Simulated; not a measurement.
# SnO2 (P4_2/mnm): Lu_Sn, q = +1, part 2 of 2

Wanted: the geometry of Lu_Sn at charge +1 in SnO2 (P4_2/mnm), and the states that it brings. We take a cell of 72 host atoms with 1 Sn taken out and 1 Lu put in.

Plane-wave PAW DFT, r2SCAN; relaxation and single points of a defect supercell at fixed charge in a uniform background.

So far: The starting structure; Relaxation, r2SCAN.

### Step 2. Relaxation, r2SCAN (continued)

Level of this step: plane-wave PAW DFT, r2SCAN; relaxation of all atoms of a defect supercell at fixed charge in a uniform background; PAW set soft_1.

Step by step:

| step | energy less that of the first step (eV) | largest force component (eV/Å) |
| --- | --- | --- |
| 1 | 0.0000 | 2.1731 |
| 2 | -1.7219 | 0.8931 |
| 3 | -1.9951 | 0.1027 |
| 4 | -2.0043 | 0.0190 |
| 5 | -2.0043 | 0.0191 |

The atoms that moved most (Å, from the sites as typed, ahead of the random displacement, the mean shift of all atoms taken out):

| atom | dx | dy | dz | length |
| --- | --- | --- | --- | --- |
| O45 | 0.035 | -0.037 | -0.105 | 0.117 |
| O51 | 0.039 | -0.033 | 0.105 | 0.117 |
| O28 | -0.038 | 0.034 | -0.105 | 0.116 |
| O34 | -0.033 | 0.039 | 0.104 | 0.116 |
| O71 | 0.066 | 0.064 | -0.001 | 0.092 |
| O18 | -0.066 | -0.064 | 0.002 | 0.092 |
| O72 | 0.029 | 0.030 | -0.001 | 0.042 |
| O41 | 0.021 | -0.033 | 0.015 | 0.042 |

The largest force component ends at 0.0191 eV/Å, within the tolerance of 0.02 eV/Å. The energy fell by 2.00 eV, counted from the randomly displaced start.

Neighbours of Lu68 at the end:

| atom | distance (Å) |
| --- | --- |
| O18 | 2.150 |
| O71 | 2.151 |
| O51 | 2.179 |
| O45 | 2.179 |
| O34 | 2.179 |
| O28 | 2.179 |
| Sn56 | 3.213 |
| Sn62 | 3.213 |

### Step 3. Single point

Defect states can disperse in a cell of this size, so the energy is taken again at a 2×2×2 shifted mesh, on the relaxed structure. This run also reports how far each state near the gap is spread.

The sampling is now a 2×2×2 shifted mesh.

qp1.point/input.yaml

```yaml
crystal:
  checkpoint: "../qp1.relax.run"
  host: checkpoint
total_charge: 1
basis:
  ecutwfc: 500
  xc_grid: 2
hamiltonian:
  xc: r2scan
  pseudopotentials: { kind: paw, paw: { folder: soft_1 } }
kpoints:
  mp_grid: { grid: [2, 2, 2], shift: [0.5, 0.5, 0.5] }
scf:
  occupations: { method: fermi_dirac, width: 0.01 }
  max_iter: 100
output:
  forces: true
  eigenvalues: true
  charged_corrections:
    epsilon: [4.6, 4.6, 4.91]
    static_epsilon: [13.48, 13.48, 10.42]
    defect_position: [0.5, 0.5, 0.666667]
  eigenstates: { localisation: true }
  populations: true
  band_densities: [{ bands: [v1, v1] }, { bands: [c1, c1] }]
  write_density: true
  write_potential: true
  volumetric_format: npy
checkpoint:
  read: "../qp1.relax.run"
  write: "../qp1.point.run"
  compress: false
  write_wavefunctions: false
  write_every: 100000
```

On the command line:

```sh
dft run input.yaml --threads 4 --pin off --max-ram 15073MiB --backend cpu --events-out ev --progress --plain --runs-dir out
```

Numbers of over 12 decimals in the logs are rounded to 6 here.

The program printed:

```text
[...]
crystal.checkpoint: the structure is that of <dir>, a `relax` run, at its step 5: its result, under r2scan at a charge of 1 e; 72 atoms read, 0 with a starting moment; crystal.structure_sha256 for this input is
Lu: projections on atomic orbitals take those of the free atom [Kr 4d10] 4f14 5s2 5p6 5d1 6s2, of charge +0.00 (hamiltonian.pseudopotentials.projection_atoms); the dataset's partial waves leave at most 4.6e-5 of an orbital's norm unspanned inside its sphere
[...]
Crystal: 72 atoms, lattice volume = 869.415 Å³
Basis set: ecut = 500 eV, 22119 PW (Γ), exchange–correlation on 144×144×144 points (8 copies of the dense FFT grid, shifted against one another)
Bands: 389, of which v1, the nominal top of the filled ones, is band 317 counted from 1 (316 counted from 0)
Symmetry: 1 space group operations
[...]
k-points: 4 of 8 (time reversal used)
[...]
SCF iter  13: F=-180947.630645 eV  HF=-180947.630645 eV  |F-HF|=5.68e-9  |Δ(HF+E_count)|=   3.79e-8  Δρ=9.73e-7  dr2=7.08e-9  dr2_τ=3.99e-10  ethr=1.58e-11  ⟨swp⟩=17.2  Hψ=13540  notcnv=0
SCF 1 converged in 13 iterations: F = -180947.630645 eV  dr2 = 7.08e-9
[...]
SCF converged after 13 iterations
Free energy (F): -180947.630645 eV
[...]
Internal energy: -180947.629691 eV  (E = F + TS)
E sigma→0 (E₀):  -180947.630168 eV
Entropy (-TS):   -0.000954 eV (-0.013 meV/atom)
Fermi energy:    8.769763 eV
[...]
--- Forces (eV/Å), atoms counted from 1 ---
  atom   1  Sn    -0.01038672    -0.01420446     0.01139559
  atom   2  Sn     0.00079627     0.00395121     0.03083852
  [... 15 atoms left out ...]
  atom  18  O      0.02240818     0.01905009    -0.00943116
  [... 9 atoms left out ...]
  atom  28  O      0.01334327     0.00949255     0.04468145
  [... 5 atoms left out ...]
  atom  34  O     -0.00900661    -0.01623530    -0.04060384
  atom  35  O      0.00841884     0.01068972    -0.00005989
  [... 9 atoms left out ...]
  atom  45  O      0.00530493     0.01194268     0.04668396
  [... 5 atoms left out ...]
  atom  51  O     -0.02147806    -0.00644907    -0.04300795
  [... 4 atoms left out ...]
  atom  56  Sn     0.00868245     0.01395076     0.04389277
  [... 5 atoms left out ...]
  atom  62  Sn    -0.00986390    -0.02177937    -0.04480009
  [... 5 atoms left out ...]
  atom  68  Lu     0.00179002     0.00377679    -0.00097381
  [... 2 atoms left out ...]
  atom  71  O     -0.03001462    -0.02323601    -0.00335879
  [... 1 atom left out ...]
  max |Σ_I F_I| component: 5.47e-4 eV/Å
[...]
F Makov-Payne    = n/a  (the rows are of the electrons' constant alone; dft place-levels tells what screens the charge)
[...]
--- Band table (eV) ---
[...]
[... further k-points left out ...]
--- Löwdin populations: 72 sites ---
  site symbol       q [e]
     0     Sn     12.1292
     1     Sn     12.1273
  [... 15 atoms left out ...]
    17      O      6.7880
  [... 9 atoms left out ...]
    27      O      6.7939
  [... 5 atoms left out ...]
    33      O      6.7935
    34      O      6.8407
  [... 9 atoms left out ...]
    44      O      6.7939
  [... 5 atoms left out ...]
    50      O      6.7940
  [... 4 atoms left out ...]
    55     Sn     12.1128
  [... 5 atoms left out ...]
    61     Sn     12.1128
  [... 5 atoms left out ...]
    67     Lu     23.8583
  [... 2 atoms left out ...]
    70      O      6.7885
  [... 1 atom left out ...]
  spilling = 0.004799 (of n_electrons = 634.000000)
--- Band densities, each state counted as filled ---
  window                                       electrons  max residual (eV)  cut levels
  bands: [v1, v1]                               2.000000             2.6e-9           0
  bands: [c1, c1]                               2.000000             8.1e-7           0
```

Wall time 3.5 min (4 threads of Arm Neoverse V2, shared host); peak memory 7.4 GiB.

The column dr2 measures how far the density is from self-consistency, as an energy; F and HF (Harris–Foulkes) agree once it is small.

Under r2SCAN at a 2×2×2 shifted mesh the largest force component on this structure is 0.05 eV/Å.

States next to the filling edge at the first k-point, on the run's own zero (eigenstates.tsv). The participation number counts the atoms that a state is spread over, of 72; bands count from 0.

| spin | band | energy (eV) | occupation | participation | largest share on | share |
| --- | --- | --- | --- | --- | --- | --- |
| both | 311 | 8.438 | 2.00 | 12.0 | Lu68 | 0.25 |
| both | 312 | 8.458 | 2.00 | 33.1 | Lu68 | 0.06 |
| both | 313 | 8.472 | 2.00 | 34.5 | O71 | 0.05 |
| both | 314 | 8.583 | 2.00 | 16.0 | O28 | 0.11 |
| both | 315 | 8.710 | 2.00 | 8.4 | Lu68 | 0.29 |
| both | 316 | 8.715 | 1.99 | 8.0 | Lu68 | 0.30 |
| both | 317 | 8.824 | 0.01 | 45.9 | O34 | 0.04 |
| both | 318 | 12.023 | 0.00 | 68.3 | Sn1 | 0.02 |
| both | 319 | 13.446 | 0.00 | 46.6 | Sn32 | 0.04 |
| both | 320 | 13.618 | 0.00 | 49.5 | Sn14 | 0.04 |
| both | 321 | 13.740 | 0.00 | 60.4 | Sn67 | 0.04 |

Under r2SCAN at the first k-point of a 2×2×2 shifted mesh, the highest filled state is spread over 8 of 72 atoms, and the lowest empty one, 0.11 eV above it, is spread over 46 of 72 atoms.

Valence electrons by atom (Löwdin), nearest atoms first, with the excess over far atoms of the same element, which can also hold differences between inequivalent host sites (the log counts sites from 0):

| atom | distance from the centre (Å) | electrons | excess |
| --- | --- | --- | --- |
| Lu68 | 0.01 | 23.858 | - |
| O71 | 2.15 | 6.788 | -0.056 |
| O18 | 2.15 | 6.788 | -0.057 |
| O28 | 2.17 | 6.794 | -0.051 |
| O45 | 2.18 | 6.794 | -0.051 |
| O34 | 2.18 | 6.793 | -0.051 |
| O51 | 2.18 | 6.794 | -0.050 |
| Sn62 | 3.21 | 12.113 | -0.015 |

Smooth density of the highest filled band in the ab plane at fractional z = 0.667, through the centre, with atoms of Sn and O and Lu within 0.45 Å of it.

Values in units of 1e-1 Å⁻³, 13 rows by 16 columns, each cell a mean:
```
0.0 0.0 0.0 0.0 0.0 0.0 0.0 0.0 0.0 0.0 0.0 0.0 0.0 0.0 0.0 0.0
0.0 0.0 0.0 0.0 0.0 0.0 0.0 0.0 0.0 0.0 0.0 0.0 0.0 0.2 0.1 0.0
0.0 0.0 0.0 0.0 0.0 0.0 0.0 0.0 0.0 0.0 0.0 0.0 0.0 0.2 0.1 0.0
0.0 0.0 0.0 0.0 0.0 0.0 0.0 0.0 0.0 0.2 0.7 0.4 0.0 0.0 0.0 0.0
0.0 0.0 0.1 0.0 0.0 0.0 0.0 0.0 0.0 0.4 1.7 0.9 0.1 0.0 0.0 0.0
0.0 0.0 0.0 0.0 0.0 0.0 0.0 0.6 2.1 0.2 0.2 0.1 0.0 0.0 0.0 0.0
0.0 0.0 0.0 0.0 0.0 0.0 0.1 5.3 9.0 0.4 0.0 0.0 0.0 0.0 0.0 0.0
0.0 0.0 0.0 0.0 0.2 0.6 0.2 0.5 0.4 0.0 0.0 0.0 0.0 0.0 0.0 0.0
0.0 0.0 0.0 0.0 0.5 1.8 0.9 0.1 0.0 0.0 0.0 0.0 0.0 0.1 0.0 0.0
0.0 0.0 0.0 0.0 0.1 0.4 0.2 0.0 0.0 0.0 0.0 0.0 0.0 0.0 0.0 0.0
0.0 0.1 0.3 0.1 0.0 0.0 0.0 0.0 0.0 0.0 0.1 0.0 0.0 0.0 0.0 0.0
0.0 0.1 0.2 0.1 0.0 0.0 0.0 0.0 0.0 0.0 0.0 0.0 0.0 0.0 0.0 0.0
0.0 0.0 0.0 0.0 0.0 0.0 0.0 0.0 0.0 0.0 0.0 0.0 0.0 0.0 0.0 0.0
```
Columns run along a (9.5 Å), rows up along b (9.5 Å). Atoms in or near the plane, at fractional coordinates: Sn at (0.00, 0.00), O at (0.15, 0.15), O at (0.34, 0.34), Sn at (0.00, 0.50), O at (0.15, 0.65), O at (0.35, 0.85), Sn at (0.50, 0.00), O at (0.65, 0.15), O at (0.85, 0.35), Lu at (0.50, 0.50), O at (0.66, 0.66), O at (0.85, 0.85).

Smooth density of the lowest empty band in the ab plane at fractional z = 0.667, through the centre, with atoms of Sn and O and Lu within 0.45 Å of it.

Values in units of 1e-2 Å⁻³, 13 rows by 16 columns, each cell a mean:
```
0.0 0.0 0.0 0.0 0.2 0.4 0.1 0.0 0.0 0.0 0.0 0.0 0.2 0.4 0.1 0.0
0.0 0.0 0.0 0.1 1.0 3.9 0.9 0.1 0.0 0.0 0.0 0.0 0.8 3.6 1.2 0.1
0.0 0.0 0.0 0.0 0.1 1.7 2.4 0.2 0.0 0.1 0.2 0.0 0.1 1.2 2.0 0.2
0.1 0.7 1.6 0.1 0.0 0.1 0.1 0.0 0.1 1.1 3.7 0.5 0.1 0.1 0.1 0.0
0.1 1.0 3.8 2.3 0.2 0.0 0.0 0.0 0.1 1.1 5.8 4.5 0.4 0.0 0.0 0.0
0.0 0.0 0.6 0.7 0.1 0.0 0.0 0.3 1.5 0.2 0.7 0.9 0.2 0.0 0.0 0.0
0.0 0.0 0.0 0.0 0.1 0.1 0.0 3.5 5.5 0.2 0.0 0.0 0.1 0.1 0.0 0.0
0.0 0.0 0.0 0.1 1.1 2.5 0.3 0.4 0.2 0.0 0.0 0.0 0.7 1.9 0.1 0.0
0.0 0.0 0.0 0.1 1.9 6.9 3.5 0.2 0.0 0.0 0.0 0.0 0.8 3.5 2.6 0.2
0.0 0.2 0.2 0.0 0.1 1.4 1.2 0.2 0.1 0.2 0.4 0.0 0.0 0.4 0.6 0.1
0.1 1.3 3.1 0.6 0.0 0.0 0.0 0.0 0.1 1.4 3.9 0.7 0.1 0.0 0.0 0.0
0.0 0.3 2.2 1.6 0.1 0.0 0.0 0.0 0.0 0.2 2.2 1.8 0.1 0.0 0.0 0.0
0.0 0.0 0.1 0.1 0.0 0.0 0.0 0.0 0.0 0.0 0.1 0.1 0.0 0.0 0.0 0.0
```
Columns run along a (9.5 Å), rows up along b (9.5 Å). Atoms in or near the plane, at fractional coordinates: Sn at (0.00, 0.00), O at (0.15, 0.15), O at (0.34, 0.34), Sn at (0.00, 0.50), O at (0.15, 0.65), O at (0.35, 0.85), Sn at (0.50, 0.00), O at (0.65, 0.15), O at (0.85, 0.35), Lu at (0.50, 0.50), O at (0.66, 0.66), O at (0.85, 0.85).

Valence density in the ab plane at fractional z = 0.667, through the centre, with atoms of Sn and O and Lu within 0.45 Å of it. It is the smooth field of the valence electrons, not physical close to the nuclei.

Ten steps, logarithmic in the rise over the least value, from '0' (0 e/Å³) to '9' (37 e/Å³), each cell a mean:
```
653000000012566410000001146
431000001222343200000122223
100000024543110000001355421
000000025653100000001366520
000000023542000000001244310
000011011211000001110112100
001232100000000023421000000
013565210000000146642000000
013565200000000135642000000
212343100000122223321000011
542111000002576411100000135
763100000014799620000000146
653000000013798520000000146
431000001222354200000122223
100000024542111000001355421
000000135653100000001466420
000000124542000000001345310
000010012221000001100122100
001232100000000123321000000
013564200000000246531000000
013565200000000246641000000
222343100000122234320000011
542111000002455311100000135
763100000003677510000000146
```
Columns run along a (9.5 Å), rows up along b (9.5 Å). Atoms in or near the plane, at fractional coordinates: Sn at (0.00, 0.00), O at (0.15, 0.15), O at (0.34, 0.34), Sn at (0.00, 0.50), O at (0.15, 0.65), O at (0.35, 0.85), Sn at (0.50, 0.00), O at (0.65, 0.15), O at (0.85, 0.35), Lu at (0.50, 0.50), O at (0.66, 0.66), O at (0.85, 0.85).

From the caveats of place-levels on the r2SCAN run of this state at a 2×2×2 shifted mesh, each cut to its opening words:

- charge +1: it parts from the run at its places by a charge that spreads by about 4.6 Å along one vector (1.7 Å or more is wide), by its potential at epsilon [4.6, 4.6, [...]
- charge +1: a band-filling correction moves a carrier to the host's band edge, which changes its energy by -0.233 eV

### Step 4. What came out

| Item | Value |
| --- | --- |
| charge | +1 |
| total moment | none, the run has no spin polarisation |
| energy gained in the first finished relaxation of this state as set up | 2.00 eV, from the randomly displaced start |
| largest displacement from the ideal sites | 0.12 Å |
| neighbours of Lu68 | O 2.15, O 2.15, O 2.18, O 2.18, O 2.18, O 2.18 Å |
| move of Lu68 off its site | 0.00 Å |
| highest filled state at the first k-point | spread over 8 of 72 atoms |
| lowest empty state at the first k-point | 0.11 eV above it, spread over 46 of 72 atoms |

At charge +1 the cell relaxes by 2.00 eV from its start (a figure that depends in part on that start) in its first finished relaxation; after the last one (r2SCAN) atoms stand up to 0.12 Å from the ideal sites; at the first k-point the highest filled state is spread over 8 of 72 atoms and the lowest empty one lies 0.11 eV above it. place-levels (r2SCAN) holds charge +1 at 0 μB (lowest) and 2 μB (0.13 eV over the lowest), and puts (+1/0) at 0.00 eV (with band filling) above the valence top, with a gap of 1.80 eV. The energy fell by 2.004 eV from the randomly displaced start; against the sites as typed, O45 ends farthest off, by 0.12 Å, once the mean shift is taken out. Against a neutral run at the same places, place-levels reads the difference in charge as wide (4.64 Å where it is widest against the cell, wide from 1.66 Å); the carrier so read can be that of either run. Under r2SCAN at a 2×2×2 shifted mesh, the place-levels run that reads this state adds a band-filling term of -0.23 eV, which it does where it finds carriers beyond a band edge of the host. Keep in mind: r2SCAN makes the gap too small and tends to spread out bound carriers; spin–orbit coupling, which can matter with heavy atoms, is left out.

[Logs are printed without paths, hosts, clocks, repeated set-up lines and the standing remarks that a program may print on its own settings, such as how far it seeks lower states.]

[Hosts, paths, dates, database ids (printed as entryN), source tags and the programs' standing remarks are cut or masked in the printed files.]

[A defect's name tells the site on which it was built; relaxed atoms can leave that site.]

[For some hosts the program warned that the k-mesh of the response run may be too coarse for force constants and the static dielectric constant; such warnings are not shown here.]
